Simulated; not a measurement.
# Li2O (Fm-3m), small polaron or free hole, part 2 of 3

Aim: find out whether an added hole stays on a pair of O atoms pulled together in Li2O (Fm-3m) by distorting the lattice there, how its energy compares with the band edge, and how the answer depends on the level of theory. The model is a cell of 81 host atoms.

Plane-wave PAW DFT, PBEsol+U; relaxation of all atoms of a supercell at fixed charge in a uniform background; PAW set soft_1.

So far. Step 2 (Relaxation with the hole, PBEsol+U (5 eV)): Largest moments: 0.77 μB on O72, 0.02 μB on O18 and 0.02 μB on O45. The sizes of the moments in the atoms' spheres add to about 0.9 μB, shared by 1.3 atoms in effect, 89 % of it within 3.2 Å of the largest: the carrier is localised at or next to the trial site. Step 3 (The states that it is compared with): Among the unlike neighbours of O72, the distance changes most, or as much as any, to Li44, from 1.98 to 2.25 Å.

### 4. States in the gap, PBEsol+U (5 eV)

A single point on the relaxed atoms asks for the levels and how far each is spread. It samples one point at (¼, ¼, ¼), where the relaxation took the zone centre alone.

Contents of qp1_M1_trap.U5/input.yaml:

```yaml
crystal:
  checkpoint: "../qp1_M1_trap.U5relax.run"
  host: checkpoint
total_charge: 1
basis:
  ecutwfc: 420
  xc_grid: 2
hamiltonian:
  xc: pbesol
  hubbard:
    sites: [{ species: O, l: p, u_eff: 5.0 }]
    projectors: ortho-atomic
  pseudopotentials: { kind: paw, paw: { folder: soft_1 }, xc_functional: pbe }
kpoints:
  mp_grid: { grid: [1, 1, 1], shift: [0.25, 0.25, 0.25] }
magnetization:
  spin_polarized: true
  initial_magnetization: 1
  spin_locking: { lock_magnetization: hard }
scf:
  occupations: { method: fixed }
  max_iter: 100
output:
  forces: true
  charged_corrections:
    epsilon: 2.94
    static_epsilon: 7.44
    defect_position: [0.5, 0.333333, 0.666667]
  eigenvalues: true
  eigenstates: { localisation: true }
  populations: true
  efg: {}
  write_density: true
  write_potential: true
  volumetric_format: npy
checkpoint:
  read: "../qp1_M1_trap.U5relax.run"
  write: "../qp1_M1_trap.U5.run"
  compress: false
  write_wavefunctions: true
  write_every: 100000
```

Command:

```console
> dft run input.yaml --threads 4 --pin off --max-ram 9420MiB --backend cpu --events-out ev --progress --plain --runs-dir out
```

Elapsed: 40 s, on 4 threads of Arm Neoverse V2, shared host; peak memory 1.9 GiB.

From eigenstates.tsv, first k-point; energies on the run's zero. The participation number counts the atoms that a state is spread over, of 81; bands count from 0.

```
spin  band  energy (eV)  occupation  participation  largest share on  share
down   155        1.141        1.00           27.2               O81   0.05
down   156        1.205        1.00           33.9               O33   0.04
down   157        1.212        1.00           32.7               O33   0.05
down   158        1.268        1.00           29.4               O33   0.06
down   159        1.412        1.00           28.8               O60   0.05
down   160        1.418        1.00           30.5               O42   0.04
down   161        3.228        0.00            1.8               O72   0.74
down   162        8.422        0.00           50.2               O72   0.06
down   163        8.622        0.00           74.7              Li44   0.02
down   164        8.633        0.00           74.8              Li11   0.02
down   165        8.669        0.00           73.0              Li70   0.02
  up   156        1.137        1.00           27.2                O3   0.05
  up   157        1.200        1.00           33.8               O36   0.04
  up   158        1.203        1.00           33.0               O33   0.05
  up   159        1.265        1.00           28.7               O33   0.06
  up   160        1.413        1.00           30.0               O36   0.05
  up   161        1.415        1.00           29.3               O60   0.05
  up   162        8.343        0.00           43.0               O72   0.07
  up   163        8.617        0.00           74.6              Li44   0.02
  up   164        8.633        0.00           74.9              Li11   0.02
  up   165        8.664        0.00           72.2              Li70   0.02
  up   166        8.969        0.00           71.4              Li71   0.02
```

Under PBEsol+U (5 eV) at one point at (¼, ¼, ¼), the highest filled state is spin down, spread over 31 of 81 atoms, and the lowest empty one, 1.81 eV above it, is spin down, spread over 2 of 81 atoms.

Valence electrons by atom (Löwdin), nearest atoms first, with the excess over far atoms of the same element, which can also hold differences between inequivalent host sites (the log counts sites from 0):

```
atom  distance from the centre (Å)  electrons  excess
Li31                          1.23      2.249  -0.007
Li44                          1.32      2.248  -0.008
 O45                          1.61      7.323  -0.007
 O72                          1.62      6.711  -0.619
Li35                          2.58      2.256   0.000
Li41                          2.58      2.256   0.000
 Li7                          2.61      2.256   0.000
Li13                          2.61      2.256   0.000
```

The largest moments in the atoms' spheres: O72 0.77, O15 0.02, O9 0.02, O39 0.02, O54 0.02, O18 0.01 μB.

Isotropic hyperfine couplings from the contact spin densities (Fermi contact term with core polarisation, no dipolar part), the largest:

```
atom  isotope  distance from the centre (Å)  contact spin density (e/Å³)  A (MHz)
 O72      17O                          1.62                        0.176    -15.9
Li58      7Li                          3.69                      -0.0117     -3.0
Li44      7Li                          1.32                      -0.0117     -3.0
Li62      7Li                          2.64                     -0.00780     -2.0
Li68      7Li                          2.65                     -0.00780     -2.0
Li40      7Li                          2.66                     -0.00778     -2.0
Li34      7Li                          2.66                     -0.00778     -2.0
Li71      7Li                          3.55                     -0.00674     -1.7
Li31      7Li                          1.23                     -0.00669     -1.7
 O15      17O                          4.27                       0.0128     -1.1
```

Spin density in the ac plane at fractional y = 0.333, through the centre, with atoms of O within 0.45 Å of it.

Ten even steps from '_' (0.0 e/Å³) to '@' (1.3 e/Å³), each cell a mean:
```
______________________________________________________
______________________________________________________
______________________________________________________
______________________________________________________
______________________________________________________
________________________________..____________________
______________________________..==--__________________
________________________________++@@##++..____________
________________________________..::++%%--____________
______________________________________::::____________
______________________________________________________
______________________________________________________
______________________________________________________
______________________________________________________
______________________________________________________
______________________________________________________
______________________________________________________
______________________________________________________
______________________________________________________
______________________________________________________
______________________________________________________
______________________________________________________
______________________________________________________
______________________________________________________
```
Columns run along a (9.7 Å), rows up along c (9.7 Å). Atoms in or near the plane, at fractional coordinates: O at (0.00, 0.00), O at (0.00, 0.34), O at (0.00, 0.67), O at (0.33, 0.00), O at (0.33, 0.33), O at (0.33, 0.67), O at (0.67, 0.00), O at (0.67, 0.33), O at (0.67, 0.67).

Electrostatic potential energy in the ac plane at fractional y = 0.333, through the centre, with atoms of O within 0.45 Å of it. With pseudopotentials it is smooth inside the atoms' cores, unlike the true potential.

Ten even steps from '0' (-35 eV) to '9' (7 eV), each cell a mean:
```
017999983017999982017999983
658998899648998899658998899
999998789999998789999998789
999999889999999889999999889
987899999988899999998899999
998789998998899988998889998
489889942389999831379999942
039999950029999930028999940
017999983017999982005999982
558998899658998898547999998
999998789999998789999998889
999999889999999889999999989
998899999998899999998899999
998889998998789988998789988
389999942489899942489889941
038999940039999940038999940
017999983017999983017999983
658998899658998899658998899
999998789999998789999998789
999999889999999889999999889
987899999998899999987899999
998789999998789998998789998
489889942489999942489889941
038999940029999940039999940
```
Columns run along a (9.7 Å; values clipped at the 3rd and 97th percentile), rows up along c (9.7 Å). Atoms in or near the plane, at fractional coordinates: O at (0.00, 0.00), O at (0.00, 0.34), O at (0.00, 0.67), O at (0.33, 0.00), O at (0.33, 0.33), O at (0.33, 0.67), O at (0.67, 0.00), O at (0.67, 0.33), O at (0.67, 0.67).

Valence density in the ac plane at fractional y = 0.333, through the centre, with atoms of O within 0.45 Å of it. It is the smooth field of the valence electrons, not physical close to the nuclei.

Values in e/Å³, 13 rows by 16 columns, each cell a mean:
```
3.7 1.2 0.2 0.1 0.8 3.5 2.2 0.3 0.1 0.4 2.5 3.2 0.6 0.1 0.2 1.4
0.3 0.3 0.1 0.1 0.1 0.3 0.4 0.2 0.1 0.1 0.2 0.4 0.2 0.1 0.1 0.1
0.1 0.1 0.1 0.2 0.3 0.2 0.1 0.1 0.1 0.2 0.2 0.1 0.1 0.1 0.2 0.3
2.0 0.3 0.1 0.3 2.0 3.1 0.7 0.1 0.1 1.0 3.2 1.2 0.1 0.1 0.6 3.0
5.3 1.2 0.1 0.2 1.4 5.3 2.5 0.3 0.1 0.6 4.4 3.7 0.4 0.1 0.3 2.9
0.8 0.6 0.2 0.1 0.2 0.6 0.7 0.3 0.1 0.1 0.4 0.8 0.3 0.1 0.1 0.3
0.1 0.1 0.1 0.1 0.2 0.1 0.1 0.1 0.1 0.2 0.1 0.1 0.1 0.1 0.1 0.2
0.9 0.2 0.1 0.3 1.3 1.3 0.3 0.1 0.2 0.9 1.6 0.5 0.1 0.1 0.5 1.7
5.5 0.9 0.1 0.2 2.3 6.2 2.1 0.2 0.1 1.1 5.5 3.8 0.5 0.1 0.5 4.0
1.8 0.9 0.2 0.1 0.3 1.6 1.4 0.3 0.1 0.2 1.0 1.8 0.5 0.1 0.1 0.6
0.1 0.2 0.1 0.1 0.1 0.1 0.2 0.1 0.1 0.1 0.1 0.2 0.2 0.1 0.1 0.1
0.3 0.2 0.1 0.2 0.6 0.5 0.2 0.1 0.2 0.5 0.6 0.2 0.2 0.1 0.4 0.7
4.0 0.6 0.1 0.3 2.4 5.0 1.3 0.2 0.2 1.3 5.0 2.5 0.3 0.1 0.6 4.0
```
Columns run along a (9.7 Å), rows up along c (9.7 Å). Atoms in or near the plane, at fractional coordinates: O at (0.00, 0.00), O at (0.00, 0.34), O at (0.00, 0.67), O at (0.33, 0.00), O at (0.33, 0.33), O at (0.33, 0.67), O at (0.67, 0.00), O at (0.67, 0.33), O at (0.67, 0.67).

Uncorrected and at zero smearing, the relaxed cell lies 0.39 eV below the carrier in the undistorted cell.

### 5. Placing the level against the band edges

A charged cell interacts with its images and has another zero of potential than the host, so place-levels corrects and aligns it with a run of the defect-free crystal.

Contents of levels.U5.yaml:

```yaml
host:
  run: host.U5.run
states: [qp1_M1_trap.U5.run, q0_ideal.U5.run, q0_M2_trap.U5.run]
geometry_from:
  qp1_M1_trap.U5.run: qp1_M1_trap.U5relax.run
  q0_ideal.U5.run: q0_ideal.U5relax.run
  q0_M2_trap.U5.run: q0_M2_trap.U5relax.run
chemical_potentials: {}
```

Command:

```console
> dft place-levels levels.U5.yaml -- --threads 4 --pin off --max-ram 9420MiB
```

Wall time 0.17 s (4 threads).

Counted from the neutral cell, this state lies 0.07 eV below a free hole at the valence top.

### 6. Koopmans check

With the atoms held, the hole is filled again. If the energy is linear in the filling of the trapped state, its one-particle level equals the difference of the two total energies; the miss tells whether the cure for self-interaction is too weak or too strong.

Contents of vertical.U5.yaml:

```yaml
host:
  run: host.U5.run
states: [qp1_M1_trap.U5.run, q0_ideal.U5.run, q0_M2_trap.U5.run]
geometry_from:
  qp1_M1_trap.U5.run: qp1_M1_trap.U5relax.run
  q0_ideal.U5.run: q0_ideal.U5relax.run
  q0_M2_trap.U5.run: q0_M2_trap.U5relax.run
  qp1_M1_trap.U5.at_q0.run: qp1_M1_trap.U5relax.run
chemical_potentials: {}
epsilon: 2.94
static_epsilon: 7.44
vertical:
  - { from: qp1_M1_trap.U5.run, to: qp1_M1_trap.U5.at_q0.run, alignment: { sites: { defect_position: [0.5, 0.333333, 0.666667] } } }
```

Command:

```console
> dft place-levels vertical.U5.yaml -- --threads 4 --pin off --max-ram 9420MiB
```

Run time: 0.27 s. Hardware: 4 threads.

For the trial state:

```
vertical level from total energies (eV)  its correction (eV)  one-particle level at charge +1 (eV)  at charge 0 (eV)
                                   1.68                 0.19                                  1.15              2.27
```

All above the valence top and corrected for the images. The level at charge +1 misses the vertical level by 0.54 eV, less than the image corrections that enter it (-0.64 eV on the one-particle level, 0.19 eV on the vertical one), so the test is rough.

### 7. Relaxing again with PBEsol+U (4 eV)

U goes from 5.0 to 4.0 eV, from the same distorted start, to see how the trapping follows it. The final points of this step sample the zone centre alone, those of the first one point at (¼, ¼, ¼).

Contents of qp1_M1_trap.U4relax/input.yaml:

```yaml
crystal:
  lattice:
    - [0.0, 6.86718926, 6.86718926]
    - [6.86718926, 0.0, 6.86718926]
    - [6.86718926, 6.86718926, 0.0]
  atoms:
    - { symbol: Li, position: [0.25, 0.25, 0.25] }
    - { symbol: Li, position: [0.083333, 0.083333, 0.083333] }
[... 28 atom lines left out ...]
    - { symbol: Li, position: [0.583333, 0.25, 0.583333] }
[... 2 atom lines left out ...]
    - { symbol: Li, position: [0.583333, 0.25, 0.916667] }
[... 9 atom lines left out ...]
    - { symbol: Li, position: [0.416667, 0.416667, 0.75] }
    - { symbol: O, position: [0.392018, 0.333333, 0.666667], spin: 0.5 }
[... 16 atom lines left out ...]
    - { symbol: Li, position: [0.75, 0.083333, 0.75] }
[... 9 atom lines left out ...]
    - { symbol: O, position: [0.607982, 0.333333, 0.666667], spin: 0.5 }
[... 8 atom lines left out ...]
    - { symbol: O, position: [0.666667, 0.666667, 0.666667] }
  host:
    repeats: [3, 3, 3]
    atoms:
      - { symbol: Li, position: [0.75, 0.75, 0.75] }
      - { symbol: Li, position: [0.25, 0.25, 0.25] }
      - { symbol: O, position: [0.0, 0.0, 0.0] }
total_charge: 1
basis:
  ecutwfc: 420
  xc_grid: 2
hamiltonian:
  xc: pbesol
  hubbard:
    sites: [{ species: O, l: p, u_eff: 4.0 }]
    projectors: ortho-atomic
  pseudopotentials: { kind: paw, paw: { folder: soft_1 }, xc_functional: pbe }
kpoints:
  mp_grid: { grid: [1, 1, 1] }
magnetization:
  spin_polarized: true
  initial_magnetization: 1
  spin_locking: { lock_magnetization: hard }
scf:
  occupations: { method: fixed }
  max_iter: 100
output:
  forces: true
  charged_corrections:
    epsilon: 2.94
    static_epsilon: 7.44
    defect_position: [0.5, 0.333333, 0.666667]
relax:
  f_tol: 0.02
  max_steps: 60
  random_displacement: { amplitude: 0.02, seed: 9086 }
checkpoint:
  write: "../qp1_M1_trap.U4relax.run"
  compress: false
  write_wavefunctions: true
  write_every: 100000
```

Command:

```console
> dft run input.yaml --threads 4 --pin off --max-ram 9420MiB --backend cpu --events-out ev --progress --plain --runs-dir out
```

Elapsed: 3.2 min, on 4 threads; peak memory 1.3 GiB.

The relaxation took 20 steps and gained 3.45 eV from the distorted start.

From the single point at the end of this step. The sizes of the moments in the atoms' spheres add to about 1.0 μB, shared by about 28 atoms in effect: the carrier has spread out.

No level is given here: the program refused to align this charged cell with the host.

### 8. Relaxing again with PBEsol+U (2 eV)

U goes from 4.0 to 2.0 eV, from the same distorted start, to see how the trapping follows it. The final points of this step sample the zone centre alone, those of the first one point at (¼, ¼, ¼).

qp1_M1_trap.U2relax/input.yaml, as its differences from qp1_M1_trap.U4relax/input.yaml of step 7:

```diff
@@ -34,3 +34,3 @@
   hubbard:
-    sites: [{ species: O, l: p, u_eff: 4.0 }]
+    sites: [{ species: O, l: p, u_eff: 2.0 }]
     projectors: ortho-atomic
@@ -57,3 +57,3 @@
 checkpoint:
-  write: "../qp1_M1_trap.U4relax.run"
+  write: "../qp1_M1_trap.U2relax.run"
   compress: false
```

Elapsed: 95 s, on 4 threads; peak memory 1.3 GiB.

The relaxation took 10 steps and gained 3.69 eV from the distorted start.

From the single point at the end of this step. The sizes of the moments in the atoms' spheres add to about 1.0 μB, shared by about 28 atoms in effect: the carrier has spread out.

No level is given here: the program refused to align this charged cell with the host.

### 9. Relaxing again with PBEsol

The relaxed structure is now handed to a plain semilocal functional and relaxed again, to see what is left without exact exchange or U. The start is the structure of PBEsol+U (5 eV). The final points of this step sample the zone centre alone, those of the first one point at (¼, ¼, ¼).

Contents of qp1_M1_trap.semirelax/input.yaml:

```yaml
crystal:
  checkpoint: "../qp1_M1_trap.U5relax.run"
  host: checkpoint
total_charge: 1
basis:
  ecutwfc: 420
  xc_grid: 2
hamiltonian:
  xc: pbesol
  pseudopotentials: { kind: paw, paw: { folder: soft_1 }, xc_functional: pbe }
kpoints:
  mp_grid: { grid: [1, 1, 1] }
magnetization:
  spin_polarized: true
  initial_magnetization: 1
  spin_locking: { lock_magnetization: hard }
scf:
  occupations: { method: fermi_dirac, width: 0.01 }
  max_iter: 100
output:
  forces: true
  charged_corrections:
    epsilon: 2.94
    static_epsilon: 7.44
    defect_position: [0.5, 0.333333, 0.666667]
relax:
  f_tol: 0.02
  max_steps: 60
  escape_saddle: false
checkpoint:
  write: "../qp1_M1_trap.semirelax.run"
  compress: false
  write_wavefunctions: true
  write_every: 100000
```

The job ended after 37 s (4 threads; peak memory 1.3 GiB; 2.4 min of CPU time).

The relaxation took 4 steps and gained 0.68 eV.

From the single point at the end of this step. The sizes of the moments in the atoms' spheres add to about 0.9 μB, shared by about 28 atoms in effect: the carrier has spread out.

No level is given here: the program refused to align this charged cell with the host.

(Part 2 of 3 ends here.)

[Logs are printed without paths, hosts, clocks, repeated set-up lines and the standing remarks that a program may print on its own settings, such as how far it seeks lower states.]

[Hosts, paths, dates, database ids (printed as entryN), source tags and the programs' standing remarks are cut or masked in the printed files.]

[For some hosts the program warned that the k-mesh of the response run may be too coarse for force constants and the static dielectric constant; such warnings are not shown here.]
